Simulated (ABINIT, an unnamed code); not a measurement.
## TlSe (I4/mcm): one start, several treatments of the self-energy

How much does the gap of TlSe (I4/mcm) depend on the approximation to the self-energy?

Program: ABINIT 10.8.3. Level of theory: LDA and many-body steps on it, plane waves. Results are calculated unless marked as measured.

Report form: the programs' logs are mostly left out.

**1. The structure**

It takes space group I4/mcm (No. 140, tetragonal). Conventional cell: a = 8.020 Å, b = 8.020 Å, c = 6.971 Å, α = 90.00°, β = 90.00°, γ = 90.00°. Nearest to Tl lie 8 Se at 3.43 Å and 2 Tl at 3.49 Å. Tl has 4 Se at 2.67 Å nearest. Nearest to Se lie 6 Tl at 2.67 to 3.43 Å. Farther neighbours and most contacts between anions are not listed.

Coordinates:

```cif
data_structure
_symmetry_space_group_name_H-M 'I4/mcm'
_symmetry_Int_Tables_number 140
_cell_length_a 8.0200
_cell_length_b 8.0200
_cell_length_c 6.9710
_cell_angle_alpha 90.000
_cell_angle_beta 90.000
_cell_angle_gamma 90.000
_cell_volume 448.38
loop_
_atom_site_label
_atom_site_type_symbol
_atom_site_symmetry_multiplicity
_atom_site_Wyckoff_symbol
_atom_site_fract_x
_atom_site_fract_y
_atom_site_fract_z
_atom_site_occupancy
Tl1 Tl 4 a 0.00000 0.00000 0.25000 1
Tl2 Tl 4 b 0.00000 0.50000 0.25000 1
Se1 Se 8 h 0.17840 0.67840 0.00000 1
```

The cell and positions come from the Crystallography Open Database and are kept as given unless a step says otherwise. Spin-orbit coupling is left out unless a step names it.

**2. Empty states on the mesh, 2×2×2 mesh, 492 bands**

This step: ABINIT 10.8.3; DFT, LDA, plane waves, norm-conserving pseudopotentials.

The sums over transitions need many empty states on a uniform mesh; this step solves for them.

The input, run.abi:

```
acell 3*1.0 Angstrom
rprim 
  -4.010000000000 4.010000000000 3.485500000000
  4.010000000000 -4.010000000000 3.485500000000
  4.010000000000 4.010000000000 -3.485500000000
ntypat 2
znucl 81 34
natom 8
typat 1 1 1 1 2 2 2 2
xred 
  0.250000000000 0.250000000000 0.000000000000
  0.750000000000 0.750000000000 0.000000000000
  0.750000000000 0.250000000000 0.500000000000
  0.250000000000 0.750000000000 0.500000000000
  0.678400000000 0.178400000000 0.856800000000
  0.178400000000 0.321600000000 0.500000000000
  0.321600000000 0.821600000000 0.143200000000
  0.821600000000 0.678400000000 0.500000000000
pp_dirpath "pseudos"
pseudos "Tl.upf, Se.upf"
ecut 48
ngkpt 2 2 2
nshiftk 1
shiftk 0 0 0
kptopt 1
chksymbreak 0
iscf -2
irdden 1
istwfk *1
nband 492
nbdbuf 44
tolwfr 1e-09
nstep 60
prtvol 0
indata_prefix "in"
outdata_prefix "out"
tmpdata_prefix "tmp"
```

Launch:

```
$ OMP_NUM_THREADS=4 mpirun -n 4 abinit run.abi > log
```

Elapsed: 5.8 min, on 4 MPI ranks of Arm Neoverse V2, shared host; peak memory 1.4 GiB.

This step gave:

- gap: 0.4476 eV
- k of the valence top: 0.5, 0.5, 0.5
- k of the conduction bottom: 0.5, 0.5, 0.5
- least direct gap: 0.4476 eV
- k points computed: 4
- lowest point of the top converged band, above the valence top: 70.4897 eV

On this mesh the gap is 0.448 eV.

The density comes from a self-consistent run that is not shown.

**3. Screening, 2×2×2 mesh, 236 bands, screening to 141.5 eV**

The RPA dielectric matrix is built and inverted for each q.

This step: RPA screening on LDA, plane waves, norm-conserving pseudopotentials.

run.abi: that of step 2 with these lines changed.

```diff
@@ -26,10 +26,11 @@
 chksymbreak 0
-iscf -2
-irdden 1
 istwfk *1
-nband 492
-nbdbuf 44
-tolwfr 1e-09
-nstep 60
-prtvol 0
+occopt 1
+irdwfk 1
+optdriver 3
+nband 236
+ecuteps 5.2
+inclvkb 2
+awtr 1
+symchi 1
 indata_prefix "in"
```

Launch:

```
$ OMP_NUM_THREADS=1 mpirun -n 16 abinit run.abi > log
```

It took 2.6 min on 16 MPI ranks; peak memory 23 GiB; 41 min of CPU time.

This step gave:

```yaml
eps_infinity_with_local_fields_on_this_mesh_along_the_program_s_q_direction: 11.06
the_same_without_local_fields: 12.97
plasma_frequency: 33.27 eV
plane_waves_in_the_screening_matrix: 855
```

Local fields lower ε∞ by 15 %. On a Γ-centred mesh this coarse the value itself is usually too large, while a short band sum pulls it down.

**4. G0W0, Godby-Needs plasmon pole**

The self-energy is evaluated for the states that the input lists, and the levels follow from it, in one-shot runs by the linearised quasiparticle equation.

This step: G0W0 on LDA, plane waves, norm-conserving pseudopotentials.

run.abi: that of step 3 with these lines changed.

```diff
@@ -29,8 +29,17 @@
 irdwfk 1
-optdriver 3
+optdriver 4
 nband 236
+gwcalctyp 0
+ecutsigx 48
+symsigma 1
+nkptgw 2
+kptgw 
+  0.5000000000 0.5000000000 0.5000000000
+  0.0000000000 0.0000000000 0.0000000000
+bdgw 
+  89 92
+  89 92
 ecuteps 5.2
-inclvkb 2
-awtr 1
-symchi 1
+irdscr 1
+ppmodel 1
 indata_prefix "in"
```

It took 21 s on 16 MPI ranks; peak memory 8.8 GiB.

This step gave:

- G0W0 gap on the points computed: 0.7880 eV
- starting gap on the mesh: 0.4476 eV
- k of the valence top: 0.5, 0.5, 0.5
- k of the conduction bottom: 0.5, 0.5, 0.5
- Z at the valence top: 0.803
- Z at the conduction bottom: 0.827
- least direct G0W0 gap on the computed points: 0.7880 eV

The gap on the mesh goes from 0.45 eV to 0.79 eV, a correction of +0.34 eV.

**5. G0W0, von der Linden-Horsch plasmon pole**

run.abi: that of step 4 with these lines changed.

```diff
@@ -43,3 +43,3 @@
 irdscr 1
-ppmodel 1
+ppmodel 3
 indata_prefix "in"
```

Elapsed: 27 s, on 16 MPI ranks; peak memory 7.9 GiB.

This step gave:

* G0W0 gap on the points computed: 0.7520 eV
* starting gap on the mesh: 0.4476 eV
* k of the valence top: 0.5, 0.5, 0.5
* k of the conduction bottom: 0.5, 0.5, 0.5
* Z at the valence top: 0.878
* Z at the conduction bottom: 0.897
* least direct G0W0 gap on the computed points: 0.7520 eV

Against G0W0 in ABINIT (2×2×2 mesh, 236 bands, screening to 141.5 eV, Godby-Needs plasmon pole), the gap moves by −0.036 eV.

**6. G0W0, Engel-Farid plasmon pole**

run.abi: that of step 5 with these lines changed.

```diff
@@ -43,3 +43,3 @@
 irdscr 1
-ppmodel 3
+ppmodel 4
 indata_prefix "in"
```

Run time: 28 s. Hardware: 16 MPI ranks; peak memory 7.7 GiB.

This step gave:

```yaml
g0w0_gap_on_the_points_computed: 0.8280 eV
starting_gap_on_the_mesh: 0.4476 eV
k_of_the_valence_top: 0.5, 0.5, 0.5
k_of_the_conduction_bottom: 0.5, 0.5, 0.5
least_direct_g0w0_gap_on_the_computed_points: 0.8280 eV
```

Against G0W0 in ABINIT (2×2×2 mesh, 236 bands, screening to 141.5 eV, Godby-Needs plasmon pole), the gap moves by +0.040 eV.

**7. One-shot Hartree-Fock**

This step: one-shot Hartree-Fock on LDA, plane waves, norm-conserving pseudopotentials.

run.abi: that of step 6 with these lines changed.

```diff
@@ -30,4 +30,4 @@
 optdriver 4
-nband 236
-gwcalctyp 0
+nband 94
+gwcalctyp 5
 ecutsigx 48
@@ -41,5 +41,4 @@
   89 92
-ecuteps 5.2
-irdscr 1
-ppmodel 4
+ixc_sigma 40
+fftgw 31
 indata_prefix "in"
```

The job ended after 5.5 s (16 MPI ranks; peak memory 4.9 GiB).

Numbers from this step:

- quasiparticle gap on the points computed: 5.285 eV
- starting gap on the mesh: 0.4476 eV
- k of the valence top: 0.5, 0.5, 0.5
- k of the conduction bottom: 0.5, 0.5, 0.5
- least direct quasiparticle gap on the computed points: 5.285 eV

Against G0W0 in ABINIT (2×2×2 mesh, 236 bands, screening to 141.5 eV, Godby-Needs plasmon pole), the gap moves by +4.497 eV.

**8. Side by side**

Times are wall times on 16 MPI ranks of Arm Neoverse V2, shared host, good to a factor of about two. A run's time includes the screening step that it read.

```csv
run,mesh,bands,screening cutoff (eV),DFT gap (eV),gap on the mesh (eV),direct (eV),ε∞ used,time
"G0W0, Godby-Needs plasmon pole",2×2×2,236,141.5,0.448,0.788,0.788,11.06,2.9 min
"G0W0, von der Linden-Horsch plasmon pole",2×2×2,236,141.5,0.448,0.752,0.752,11.06,3 min
"G0W0, Engel-Farid plasmon pole",2×2×2,236,141.5,0.448,0.828,0.828,11.06,3.1 min
one-shot Hartree-Fock,2×2×2,-,-,0.448,5.285,5.285,-,5.5 s
```

**9. What came out**

| Quantity | Value |
| --- | --- |
| G0W0, Godby-Needs plasmon pole | 0.788 eV |
| G0W0, von der Linden-Horsch plasmon pole | 0.752 eV |
| G0W0, Engel-Farid plasmon pole | 0.828 eV |
| one-shot Hartree-Fock | 5.285 eV |
| known limits | not at the basis limit; model gap, bands may invert with spin-orbit coupling; no spin-orbit coupling; coarse k mesh |

**Reading.** G0W0, von der Linden-Horsch plasmon pole: −0.036 eV against G0W0, Godby-Needs plasmon pole. G0W0, Engel-Farid plasmon pole: +0.040 eV against G0W0, Godby-Needs plasmon pole. One-shot Hartree-Fock: +4.497 eV against G0W0, Godby-Needs plasmon pole. Bare exchange alone opens the gap to 5.29 eV; against G0W0, correlation takes back 4.50 eV. Bands and cutoff are finite, so the gap is not at the basis limit. The miss can reach some tenths of an eV and take either sign; the mesh is an error of its own. In the G0W0 runs levels were corrected at 2 k points alone, so a gap called «on the mesh» is the least over those, and an edge elsewhere would be missed. A denser mesh or path gives a starting gap of 0.39 eV: the GW mesh misses a band edge, so its gaps are not the fundamental one. The 2×2×2 mesh is coarse for this cell, which bears on the long-range parts of exchange and screening. Where an edge is built on 6p states of lead, bismuth or thallium, scalar-relativistic gaps usually stand too wide, by a few tenths to over one eV. With atoms this heavy and so narrow a gap, spin-orbit coupling can invert the bands. These scalar-relativistic gaps are then model values, not to be set against experiment, and a spin-orbit change taken from DFT can't simply be added.

[Paths, hosts, dates, memory and timing lines, banners, echoed tables and standing remarks are left out of the program output.]

[Logs are printed without paths, hosts, clocks, repeated set-up lines and the standing remarks that a program may print on its own settings, such as how far it seeks lower states.]

[Runs of the session that timed out or met a known fault of the program may be left out.]

[Hosts, paths, dates, database ids (printed as entryN), source tags and the programs' standing remarks are cut or masked in the printed files.]

[G0W0 gaps are taken among the corrected bands and points alone; a level outside them can change the order at an edge.]

[Where the unnamed code stands beside ABINIT at settings called matched, ABINIT's density can come from a denser mesh and the files from another edition; pairs whose starting gaps differed by over 0.03 eV were left out, so agreement reads better than it is.]
